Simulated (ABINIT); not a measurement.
# BaTiO3 (P4mm): a self-consistent loop beyond G0W0, cycle by cycle, part 5 of 5

How far does self-consistency move the gap of BaTiO3 (P4mm)?

ABINIT 10.8.3; PBE and many-body steps on it, plane waves. Known limits of the many-body steps: not at the basis limit; no spin-orbit coupling; coarse k mesh.

So far. Step 26 (QSGW, cycle 8): Against the cycle before, the gap moves by +0.034 eV.

## 29. QSGW, cycle 9

This step: QSGW on PBE, plane waves, norm-conserving pseudopotentials.

run.abi reads:

```
acell 3*1.0 Angstrom
rprim 
  3.990480000000 0.000000000000 0.000000000000
  0.000000000000 3.990480000000 0.000000000000
  0.000000000000 0.000000000000 4.023030000000
ntypat 3
znucl 56 22 8
natom 5
typat 1 2 3 3 3
xred 
  0.000000000000 0.000000000000 0.000000000000
  0.500000000000 0.500000000000 0.522000000000
  0.500000000000 0.500000000000 0.979000000000
  0.500000000000 0.000000000000 0.488000000000
  0.000000000000 0.500000000000 0.488000000000
pp_dirpath "pseudos"
pseudos "Ba.upf, Ti.upf, O.upf"
ecut 38
ngkpt 4 4 4
nshiftk 1
shiftk 0 0 0
kptopt 1
chksymbreak 0
istwfk *1
occopt 1
irdwfk 1
optdriver 4
nband 56
gwcalctyp 28
ecutsigx 38
symsigma 0
nkptgw 18
kptgw 
  0.0000000000 0.0000000000 0.0000000000
  0.2500000000 0.0000000000 0.0000000000
  0.5000000000 0.0000000000 0.0000000000
  0.2500000000 0.2500000000 0.0000000000
  0.5000000000 0.2500000000 0.0000000000
  0.5000000000 0.5000000000 0.0000000000
  0.0000000000 0.0000000000 0.2500000000
  0.2500000000 0.0000000000 0.2500000000
  0.5000000000 0.0000000000 0.2500000000
  0.2500000000 0.2500000000 0.2500000000
  0.5000000000 0.2500000000 0.2500000000
  0.5000000000 0.5000000000 0.2500000000
  0.0000000000 0.0000000000 0.5000000000
  0.2500000000 0.0000000000 0.5000000000
  0.5000000000 0.0000000000 0.5000000000
  0.2500000000 0.2500000000 0.5000000000
  0.5000000000 0.2500000000 0.5000000000
  0.5000000000 0.5000000000 0.5000000000
bdgw 
  12 26
  12 26
  12 26
  12 26
  12 26
  12 26
  12 26
  12 26
  12 26
  12 26
  12 26
  12 26
  12 26
  12 26
  12 26
  12 26
  12 26
  12 26
ecuteps 3.2
irdscr 1
ppmodel 1
irdqps 1
rhoqpmix 0.3
indata_prefix "in"
outdata_prefix "out"
tmpdata_prefix "tmp"
```

Run with:

```
$ OMP_NUM_THREADS=1 mpirun -n 4 abinit run.abi > log
```

Numbers of over 12 decimals in the logs are rounded to 6 here.

The program printed:

```text
.Version 10.8.3 of ABINIT. v10.8.2 released Aug 2026.

 Symmetries : space group P4 m m (# 99); Bravais tP (primitive tetrag.)
[... echo of the input left out ...]
== DATASET  1 ==================================================================
-   mpi_nproc: 4, omp_nthreads: 1 (-1 if OMP is not activated)

--- !DatasetInfo
iteration_state: {dtset: 1, }
dimensions: {natom: 5, nkpt: 18, mband: 56, nsppol: 1, nspinor: 1, nspden: 1, mpw: 4868, }
cutoff_energies: {ecut:  38.0, pawecutdg:  -1.0, }
[...]
.  kptgw no:  3; Maximum DeltaE = (  -0.005   0.001) for band index: 13
[...]
.  kptgw no: 17; Maximum DeltaE = (  -0.005   0.001) for band index: 12
.  kptgw no: 18; Maximum DeltaE = (  -0.019  -0.003) for band index: 10

== END DATASET(S) ==============================================================
================================================================================

 -outvars: echo values of variables after computation  --------
           etotal      0.0000000000E+00
            nband          56
             nkpt          18
          spgroup          99
 [... the other variables as echoed above ...]

 Calculation completed.
```

Wall time 4 min (4 MPI ranks of Arm Neoverse V1, shared host); peak memory 2.4 GiB.

Numbers from this step:

| Quantity | Value |
| --- | --- |
| quasiparticle gap on the mesh | 3.554 eV |
| gap of the density functional on the mesh | 1.851 eV |
| k of the valence top | 0.5, 0.5, 0.5 |
| k of the conduction bottom | 0, 0, 0 |
| least direct quasiparticle gap on the computed points | 3.967 eV |

Against the cycle before, the gap moves by −0.023 eV.

## 30. Screening, 4×4×4 mesh, 56 bands, screening to 87.1 eV

This step: RPA screening on PBE, plane waves, norm-conserving pseudopotentials.

run.abi reads:

```
acell 3*1.0 Angstrom
rprim 
  3.990480000000 0.000000000000 0.000000000000
  0.000000000000 3.990480000000 0.000000000000
  0.000000000000 0.000000000000 4.023030000000
ntypat 3
znucl 56 22 8
natom 5
typat 1 2 3 3 3
xred 
  0.000000000000 0.000000000000 0.000000000000
  0.500000000000 0.500000000000 0.522000000000
  0.500000000000 0.500000000000 0.979000000000
  0.500000000000 0.000000000000 0.488000000000
  0.000000000000 0.500000000000 0.488000000000
pp_dirpath "pseudos"
pseudos "Ba.upf, Ti.upf, O.upf"
ecut 38
ngkpt 4 4 4
nshiftk 1
shiftk 0 0 0
kptopt 1
chksymbreak 0
istwfk *1
occopt 1
irdwfk 1
optdriver 3
nband 56
ecuteps 3.2
inclvkb 2
awtr 1
symchi 1
gwcalctyp 28
mbpt_sciss 2.072 eV
nqptdm 1
qptdm 
  0 0 0
indata_prefix "in"
outdata_prefix "out"
tmpdata_prefix "tmp"
```

The program printed:

```text
.Version 10.8.3 of ABINIT. v10.8.2 released Aug 2026.

 Symmetries : space group P4 m m (# 99); Bravais tP (primitive tetrag.)
[... echo of the input left out ...]
== DATASET  1 ==================================================================
-   mpi_nproc: 4, omp_nthreads: 1 (-1 if OMP is not activated)

--- !DatasetInfo
iteration_state: {dtset: 1, }
dimensions: {natom: 5, nkpt: 18, mband: 56, nsppol: 1, nspinor: 1, nspden: 1, mpw: 4868, }
cutoff_energies: {ecut:  38.0, pawecutdg:  -1.0, }
[...]
[... chi0 elements left out ...]
 For q-point:  0.000010 0.000020 0.000030
  dielectric constant =   4.6899
  dielectric constant without local fields =   5.0432

  Average fulfillment of the sum rule on Im[epsilon] for q-point    1 :     41.74  [%]
[... wings left out ...]
== END DATASET(S) ==============================================================
================================================================================

 -outvars: echo values of variables after computation  --------
           etotal      0.0000000000E+00
            nband          56
             nkpt          18
          spgroup          99
 [... the other variables as echoed above ...]

 Calculation completed.
```

Run time: 16 s. Hardware: 4 MPI ranks; peak memory 1.1 GiB.

This step gave:

```yaml
eps_infinity_with_local_fields_on_this_mesh_along_the_program_s_q_direction: 4.690
the_same_without_local_fields: 5.043
plasma_frequency: 29.34 eV
plane_waves_in_the_screening_matrix: 123
```

This screening uses the functional's bands under a rigid shift, the mean opening of the cycle before.

## 31. Screening, 4×4×4 mesh, 56 bands, screening to 87.1 eV

This step: RPA screening on PBE from quasiparticle energies and orbitals, plane waves, norm-conserving pseudopotentials.

run.abi, as its differences from that of step 30:

```diff
@@ -32,7 +32,23 @@
 symchi 1
+irdqps 1
 gwcalctyp 28
-mbpt_sciss 2.072 eV
-nqptdm 1
+nqptdm 17
 qptdm 
-  0 0 0
+  0.2500000000 0.0000000000 0.0000000000
+  0.5000000000 0.0000000000 0.0000000000
+  0.2500000000 0.2500000000 0.0000000000
+  0.5000000000 0.2500000000 0.0000000000
+  0.5000000000 0.5000000000 0.0000000000
+  0.0000000000 0.0000000000 0.2500000000
+  0.2500000000 0.0000000000 0.2500000000
+  0.5000000000 0.0000000000 0.2500000000
+  0.2500000000 0.2500000000 0.2500000000
+  0.5000000000 0.2500000000 0.2500000000
+  0.5000000000 0.5000000000 0.2500000000
+  0.0000000000 0.0000000000 0.5000000000
+  0.2500000000 0.0000000000 0.5000000000
+  0.5000000000 0.0000000000 0.5000000000
+  0.2500000000 0.2500000000 0.5000000000
+  0.5000000000 0.2500000000 0.5000000000
+  0.5000000000 0.5000000000 0.5000000000
 indata_prefix "in"
```

mrgscr.stdin reads:

```
2
merged
q0_SCR
out_SCR
1
```

Run with:

```
$ OMP_NUM_THREADS=1 mpirun -n 4 abinit run.abi > log; mrgscr < mrgscr.stdin
```

The program printed:

```text
.Version 10.8.3 of ABINIT. v10.8.2 released Aug 2026.

 Symmetries : space group P4 m m (# 99); Bravais tP (primitive tetrag.)
[... echo of the input left out ...]
== DATASET  1 ==================================================================
-   mpi_nproc: 4, omp_nthreads: 1 (-1 if OMP is not activated)

--- !DatasetInfo
iteration_state: {dtset: 1, }
dimensions: {natom: 5, nkpt: 18, mband: 56, nsppol: 1, nspinor: 1, nspden: 1, mpw: 4868, }
cutoff_energies: {ecut:  38.0, pawecutdg:  -1.0, }
[...]
q-point number  1        q = ( 0.250000, 0.000000, 0.000000) [r.l.u.]
--------------------------------------------------------------------------------
[... chi0 elements left out ...]
  Average fulfillment of the sum rule on Im[epsilon] for q-point    2 :     61.80  [%]

--------------------------------------------------------------------------------
  q-point number  2        q = ( 0.500000, 0.000000, 0.000000) [r.l.u.]
--------------------------------------------------------------------------------
[... chi0 elements left out ...]
  Average fulfillment of the sum rule on Im[epsilon] for q-point    3 :     52.78  [%]

 [... 15 further q-points ...]
```

The job ended after 41 s (4 MPI ranks; peak memory 1 GiB).

Numbers from this step:

* plasma frequency: 29.34 eV
* plane waves in the screening matrix: 123

This screening reads the quasiparticle levels of the cycle before.

## 32. QSGW, cycle 10

This step: QSGW on PBE, plane waves, norm-conserving pseudopotentials.

run.abi, as its differences from that of step 31:

```diff
@@ -26,12 +26,10 @@
 irdwfk 1
-optdriver 3
+optdriver 4
 nband 56
-ecuteps 3.2
-inclvkb 2
-awtr 1
-symchi 1
-irdqps 1
 gwcalctyp 28
-nqptdm 17
-qptdm 
+ecutsigx 38
+symsigma 0
+nkptgw 18
+kptgw 
+  0.0000000000 0.0000000000 0.0000000000
   0.2500000000 0.0000000000 0.0000000000
@@ -53,2 +51,26 @@
   0.5000000000 0.5000000000 0.5000000000
+bdgw 
+  12 26
+  12 26
+  12 26
+  12 26
+  12 26
+  12 26
+  12 26
+  12 26
+  12 26
+  12 26
+  12 26
+  12 26
+  12 26
+  12 26
+  12 26
+  12 26
+  12 26
+  12 26
+ecuteps 3.2
+irdscr 1
+ppmodel 1
+irdqps 1
+rhoqpmix 0.3
 indata_prefix "in"
```

Run with:

```
$ OMP_NUM_THREADS=1 mpirun -n 4 abinit run.abi > log
```

The program printed:

```text
.Version 10.8.3 of ABINIT. v10.8.2 released Aug 2026.

 Symmetries : space group P4 m m (# 99); Bravais tP (primitive tetrag.)
[... echo of the input left out ...]
== DATASET  1 ==================================================================
-   mpi_nproc: 4, omp_nthreads: 1 (-1 if OMP is not activated)

--- !DatasetInfo
iteration_state: {dtset: 1, }
dimensions: {natom: 5, nkpt: 18, mband: 56, nsppol: 1, nspinor: 1, nspden: 1, mpw: 4868, }
cutoff_energies: {ecut:  38.0, pawecutdg:  -1.0, }
[...]
.  kptgw no:  3; Maximum DeltaE = (  -0.020  -0.001) for band index: 11
[...]
.  kptgw no: 17; Maximum DeltaE = (  -0.008  -0.001) for band index: 10
.  kptgw no: 18; Maximum DeltaE = (   0.001  -0.000) for band index: 12

== END DATASET(S) ==============================================================
================================================================================

 -outvars: echo values of variables after computation  --------
           etotal      0.0000000000E+00
            nband          56
             nkpt          18
          spgroup          99
 [... the other variables as echoed above ...]

 Calculation completed.
```

Wall time 4 min (4 MPI ranks); peak memory 2.4 GiB.

Numbers from this step:

```yaml
quasiparticle_gap_on_the_mesh: 3.525 eV
gap_of_the_density_functional_on_the_mesh: 1.851 eV
k_of_the_valence_top: 0.5, 0.5, 0.5
k_of_the_conduction_bottom: 0, 0, 0
least_direct_quasiparticle_gap_on_the_computed_points: 3.939 eV
```

Against the cycle before, the gap moves by −0.029 eV.

## 33. Screening, 4×4×4 mesh, 56 bands, screening to 87.1 eV

This step: RPA screening on PBE, plane waves, norm-conserving pseudopotentials.

run.abi reads:

```
acell 3*1.0 Angstrom
rprim 
  3.990480000000 0.000000000000 0.000000000000
  0.000000000000 3.990480000000 0.000000000000
  0.000000000000 0.000000000000 4.023030000000
ntypat 3
znucl 56 22 8
natom 5
typat 1 2 3 3 3
xred 
  0.000000000000 0.000000000000 0.000000000000
  0.500000000000 0.500000000000 0.522000000000
  0.500000000000 0.500000000000 0.979000000000
  0.500000000000 0.000000000000 0.488000000000
  0.000000000000 0.500000000000 0.488000000000
pp_dirpath "pseudos"
pseudos "Ba.upf, Ti.upf, O.upf"
ecut 38
ngkpt 4 4 4
nshiftk 1
shiftk 0 0 0
kptopt 1
chksymbreak 0
istwfk *1
occopt 1
irdwfk 1
optdriver 3
nband 56
ecuteps 3.2
inclvkb 2
awtr 1
symchi 1
gwcalctyp 28
mbpt_sciss 2.044 eV
nqptdm 1
qptdm 
  0 0 0
indata_prefix "in"
outdata_prefix "out"
tmpdata_prefix "tmp"
```

The program printed:

```text
.Version 10.8.3 of ABINIT. v10.8.2 released Aug 2026.

 Symmetries : space group P4 m m (# 99); Bravais tP (primitive tetrag.)
[... echo of the input left out ...]
== DATASET  1 ==================================================================
-   mpi_nproc: 4, omp_nthreads: 1 (-1 if OMP is not activated)

--- !DatasetInfo
iteration_state: {dtset: 1, }
dimensions: {natom: 5, nkpt: 18, mband: 56, nsppol: 1, nspinor: 1, nspden: 1, mpw: 4868, }
cutoff_energies: {ecut:  38.0, pawecutdg:  -1.0, }
[...]
[... chi0 elements left out ...]
 For q-point:  0.000010 0.000020 0.000030
  dielectric constant =   4.7012
  dielectric constant without local fields =   5.0560

  Average fulfillment of the sum rule on Im[epsilon] for q-point    1 :     41.69  [%]
[... wings left out ...]
== END DATASET(S) ==============================================================
================================================================================

 -outvars: echo values of variables after computation  --------
           etotal      0.0000000000E+00
            nband          56
             nkpt          18
          spgroup          99
 [... the other variables as echoed above ...]

 Calculation completed.
```

Wall time 15 s (4 MPI ranks); peak memory 1.1 GiB.

Numbers from this step:

* ε∞ with local fields, on this mesh, along the program's q direction: 4.701
* the same without local fields: 5.056
* plasma frequency: 29.34 eV
* plane waves in the screening matrix: 123

This screening uses the functional's bands under a rigid shift, the mean opening of the cycle before.

## 34. Screening, 4×4×4 mesh, 56 bands, screening to 87.1 eV

This step: RPA screening on PBE from quasiparticle energies and orbitals, plane waves, norm-conserving pseudopotentials.

run.abi, as its differences from that of step 33:

```diff
@@ -32,7 +32,23 @@
 symchi 1
+irdqps 1
 gwcalctyp 28
-mbpt_sciss 2.044 eV
-nqptdm 1
+nqptdm 17
 qptdm 
-  0 0 0
+  0.2500000000 0.0000000000 0.0000000000
+  0.5000000000 0.0000000000 0.0000000000
+  0.2500000000 0.2500000000 0.0000000000
+  0.5000000000 0.2500000000 0.0000000000
+  0.5000000000 0.5000000000 0.0000000000
+  0.0000000000 0.0000000000 0.2500000000
+  0.2500000000 0.0000000000 0.2500000000
+  0.5000000000 0.0000000000 0.2500000000
+  0.2500000000 0.2500000000 0.2500000000
+  0.5000000000 0.2500000000 0.2500000000
+  0.5000000000 0.5000000000 0.2500000000
+  0.0000000000 0.0000000000 0.5000000000
+  0.2500000000 0.0000000000 0.5000000000
+  0.5000000000 0.0000000000 0.5000000000
+  0.2500000000 0.2500000000 0.5000000000
+  0.5000000000 0.2500000000 0.5000000000
+  0.5000000000 0.5000000000 0.5000000000
 indata_prefix "in"
```

mrgscr.stdin is that of step 31.

Run with:

```
$ OMP_NUM_THREADS=1 mpirun -n 4 abinit run.abi > log; mrgscr < mrgscr.stdin
```

The program printed:

```text
.Version 10.8.3 of ABINIT. v10.8.2 released Aug 2026.

 Symmetries : space group P4 m m (# 99); Bravais tP (primitive tetrag.)
[... echo of the input left out ...]
== DATASET  1 ==================================================================
-   mpi_nproc: 4, omp_nthreads: 1 (-1 if OMP is not activated)

--- !DatasetInfo
iteration_state: {dtset: 1, }
dimensions: {natom: 5, nkpt: 18, mband: 56, nsppol: 1, nspinor: 1, nspden: 1, mpw: 4868, }
cutoff_energies: {ecut:  38.0, pawecutdg:  -1.0, }
[...]
q-point number  1        q = ( 0.250000, 0.000000, 0.000000) [r.l.u.]
--------------------------------------------------------------------------------
[... chi0 elements left out ...]
  Average fulfillment of the sum rule on Im[epsilon] for q-point    2 :     61.79  [%]

--------------------------------------------------------------------------------
  q-point number  2        q = ( 0.500000, 0.000000, 0.000000) [r.l.u.]
--------------------------------------------------------------------------------
[... chi0 elements left out ...]
  Average fulfillment of the sum rule on Im[epsilon] for q-point    3 :     52.76  [%]

 [... 15 further q-points ...]
```

It took 42 s on 4 MPI ranks; peak memory 1 GiB; 2.8 min of CPU time.

Numbers from this step:

```yaml
plasma_frequency: 29.34 eV
plane_waves_in_the_screening_matrix: 123
```

This screening reads the quasiparticle levels of the cycle before.

## 35. QSGW, cycle 11

This step: QSGW on PBE, plane waves, norm-conserving pseudopotentials.

run.abi, as its differences from that of step 34:

```diff
@@ -26,12 +26,10 @@
 irdwfk 1
-optdriver 3
+optdriver 4
 nband 56
-ecuteps 3.2
-inclvkb 2
-awtr 1
-symchi 1
-irdqps 1
 gwcalctyp 28
-nqptdm 17
-qptdm 
+ecutsigx 38
+symsigma 0
+nkptgw 18
+kptgw 
+  0.0000000000 0.0000000000 0.0000000000
   0.2500000000 0.0000000000 0.0000000000
@@ -53,2 +51,26 @@
   0.5000000000 0.5000000000 0.5000000000
+bdgw 
+  12 26
+  12 26
+  12 26
+  12 26
+  12 26
+  12 26
+  12 26
+  12 26
+  12 26
+  12 26
+  12 26
+  12 26
+  12 26
+  12 26
+  12 26
+  12 26
+  12 26
+  12 26
+ecuteps 3.2
+irdscr 1
+ppmodel 1
+irdqps 1
+rhoqpmix 0.3
 indata_prefix "in"
```

Run with:

```
$ OMP_NUM_THREADS=1 mpirun -n 4 abinit run.abi > log
```

The program printed:

```text
.Version 10.8.3 of ABINIT. v10.8.2 released Aug 2026.

 Symmetries : space group P4 m m (# 99); Bravais tP (primitive tetrag.)
[... echo of the input left out ...]
== DATASET  1 ==================================================================
-   mpi_nproc: 4, omp_nthreads: 1 (-1 if OMP is not activated)

--- !DatasetInfo
iteration_state: {dtset: 1, }
dimensions: {natom: 5, nkpt: 18, mband: 56, nsppol: 1, nspinor: 1, nspden: 1, mpw: 4868, }
cutoff_energies: {ecut:  38.0, pawecutdg:  -1.0, }
[...]
.  kptgw no:  3; Maximum DeltaE = (   0.005   0.000) for band index:  3
[...]
.  kptgw no: 17; Maximum DeltaE = (   0.005  -0.000) for band index: 14
.  kptgw no: 18; Maximum DeltaE = (   0.007   0.002) for band index:  1

== END DATASET(S) ==============================================================
================================================================================

 -outvars: echo values of variables after computation  --------
           etotal      0.0000000000E+00
            nband          56
             nkpt          18
          spgroup          99
 [... the other variables as echoed above ...]

 Calculation completed.
```

It took 4 min on 4 MPI ranks; peak memory 2.4 GiB.

This step gave:

```yaml
quasiparticle_gap_on_the_mesh: 3.515 eV
gap_of_the_density_functional_on_the_mesh: 1.851 eV
k_of_the_valence_top: 0.5, 0.5, 0.5
k_of_the_conduction_bottom: 0, 0, 0
least_direct_quasiparticle_gap_on_the_computed_points: 3.929 eV
```

Against the cycle before, the gap moves by −0.010 eV.

## 36. Side by side

Times are wall times on 4 MPI ranks of Arm Neoverse V1, shared host, good to a factor of about two. A run's time includes the screening step that it read.

| run | mesh | bands | screening cutoff (eV) | DFT gap (eV) | gap on the mesh (eV) | direct (eV) | ε∞ used | time |
| --- | --- | --- | --- | --- | --- | --- | --- | --- |
| G0W0 | 4×4×4 | 56 | 87.1 | 1.851 | 3.433 | 3.791 | 5.85 | 59 s |
| QSGW, cycle 1 | 4×4×4 | 56 | 87.1 | 1.851 | 3.872 | 4.230 | 5.85 | 4.8 min |
| QSGW, cycle 2 | 4×4×4 | 56 | 87.1 | 1.851 | 4.279 | 4.637 | 4.57 | 4.8 min |
| QSGW, cycle 3 | 4×4×4 | 56 | 87.1 | 1.851 | 3.890 | 4.289 | 4.44 | 4.9 min |
| QSGW, cycle 4 | 4×4×4 | 56 | 87.1 | 1.851 | 3.479 | 3.901 | 4.57 | 4.9 min |
| QSGW, cycle 5 | 4×4×4 | 56 | 87.1 | 1.851 | 3.348 | 3.774 | 4.72 | 4.9 min |
| QSGW, cycle 6 | 4×4×4 | 56 | 87.1 | 1.851 | 3.434 | 3.852 | 4.77 | 4.9 min |
| QSGW, cycle 7 | 4×4×4 | 56 | 87.1 | 1.851 | 3.543 | 3.955 | 4.74 | 4.9 min |
| QSGW, cycle 8 | 4×4×4 | 56 | 87.1 | 1.851 | 3.577 | 3.989 | 4.69 | 4.9 min |
| QSGW, cycle 9 | 4×4×4 | 56 | 87.1 | 1.851 | 3.554 | 3.967 | 4.68 | 5 min |
| QSGW, cycle 10 | 4×4×4 | 56 | 87.1 | 1.851 | 3.525 | 3.939 | 4.69 | 5 min |
| QSGW, cycle 11 | 4×4×4 | 56 | 87.1 | 1.851 | 3.515 | 3.929 | 4.70 | 5 min |

## 37. What came out

* G0W0: 3.433 eV
* QSGW, cycle 1: 3.872 eV
* QSGW, cycle 2: 4.279 eV
* QSGW, cycle 3: 3.890 eV
* QSGW, cycle 4: 3.479 eV
* QSGW, cycle 5: 3.348 eV
* QSGW, cycle 6: 3.434 eV
* QSGW, cycle 7: 3.543 eV
* QSGW, cycle 8: 3.577 eV
* QSGW, cycle 9: 3.554 eV
* QSGW, cycle 10: 3.525 eV
* QSGW, cycle 11: 3.515 eV
* known limits: not at the basis limit; no spin-orbit coupling; coarse k mesh

What this shows: Only the bands that the input lists are updated; the others, empty or deep, keep the functional's energies or take a rigid shift. QSGW ends at 3.52 eV, +0.08 eV from G0W0, after 11 cycles that took 53 min beside the first screening; the last moved the gap by 0.010 eV. Bands and cutoff are finite, so the gap is not at the basis limit. The miss can reach some tenths of an eV and take either sign; the mesh is an error of its own. The 4×4×4 mesh is coarse for this cell, which bears on the long-range parts of exchange and screening. In the updated screening the q = 0 part is built from Kohn-Sham bands under a rigid shift, the other q from the quasiparticle levels. The many-body steps are scalar-relativistic: spin-orbit coupling is not in them.

[Paths, hosts, dates, memory and timing lines, banners, echoed tables and standing remarks are left out of the program output.]

[Logs are printed without paths, hosts, clocks, repeated set-up lines and the standing remarks that a program may print on its own settings, such as how far it seeks lower states.]

[Runs of the session that timed out or met a known fault of the program may be left out.]

[Hosts, paths, dates, database ids (printed as entryN), source tags and the programs' standing remarks are cut or masked in the printed files.]

[G0W0 gaps are taken among the corrected bands and points alone; a level outside them can change the order at an edge.]

[Where the unnamed code stands beside ABINIT at settings called matched, ABINIT's density can come from a denser mesh and the files from another edition; pairs whose starting gaps differed by over 0.03 eV were left out, so agreement reads better than it is.]
